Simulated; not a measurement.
Consider BN (P6_3/mmc).

The database entry behind the starting cell differs from later determinations by our own check (about 0.3 % short, minor phase), so it need not match the best structure at ambient conditions.

```cif
data_structure
_symmetry_space_group_name_H-M 'P 1'
_symmetry_Int_Tables_number 1
_cell_length_a 2.4982
_cell_length_b 2.4982
_cell_length_c 6.6357
_cell_angle_alpha 90.000
_cell_angle_beta 90.000
_cell_angle_gamma 120.000
_cell_volume 35.87
loop_
_atom_site_label
_atom_site_type_symbol
_atom_site_fract_x
_atom_site_fract_y
_atom_site_fract_z
_atom_site_occupancy
B1 B 0.33333 0.66667 0.25000 1
B2 B 0.66667 0.33333 0.75000 1
N3 N 0.33333 0.66667 0.75000 1
N4 N 0.66667 0.33333 0.25000 1
```

The cell and positions come from the Crystallography Open Database and are kept as given unless a step says otherwise. PAW set soft_2, made with PBE.

Gaps computed with an electronic-structure code without a self-energy: PBEsol 4.14 eV, PBE 4.25 eV, HSE06 5.56 eV and PBE0 6.30 eV.

Estimate the G0W0@PBE gap with 9×9×2 mesh, 230 empty bands, screening to 200 eV, default PAW files.

About 6.07 eV: on its mesh the run moves the gap from 4.41 eV by +1.65 eV. Among the scalar-relativistic levels given, PBE0 is nearest (+0.23 eV). Bands and cutoff are finite, so the gap is not at the basis limit. The miss can reach some tenths of an eV and take either sign; the mesh is an error of its own. The 9×9×2 mesh is coarse for this cell (its supercell is 13 Å along the shortest edge). The RPA ε∞ on it, from the PBE start, is 2.53 and 4.53; such meshes misread the long-range screening, most where the gap is narrow.

Measured cost of this study's runs, whether or not they are used above (BN, 4 atoms, cutoff 420 eV), all on 1 × NVIDIA H100 80GB HBM3 (shared by up to 6 runs) with 2 threads of AMD EPYC 7R13 (Zen 3), shared host:

| run | level | k-mesh | empty bands | screening cutoff | frequencies | wall time |
| --- | --- | --- | --- | --- | --- | --- |
| SCF and bands | PBE | 12×12×4 | – | – | – | 7.5 s |
| G0W0 | PBE | 9×9×2 | 230 | 200 eV | contour deformation | 17 s |
| SCF and bands | HSE06 | 6×6×2 | – | – | – | 11 s |
| SCF and bands | PBE0 | 6×6×2 | – | – | – | 9.2 s |
| SCF and bands | PBEsol | 12×12×4 | – | – | – | 3 s |

[Paths, hosts, dates, memory and timing lines, banners, echoed tables and standing remarks are left out of the program output.]

[Logs are printed without paths, hosts, clocks, repeated set-up lines and the standing remarks that a program may print on its own settings, such as how far it seeks lower states.]

[Runs of the session that timed out or met a known fault of the program may be left out.]

[Cells called generated may have been cut or substituted from an entry of the Crystallography Open Database or the Materials Project.]

[Hosts, paths, dates, database ids (printed as entryN), source tags and the programs' standing remarks are cut or masked in the printed files.]
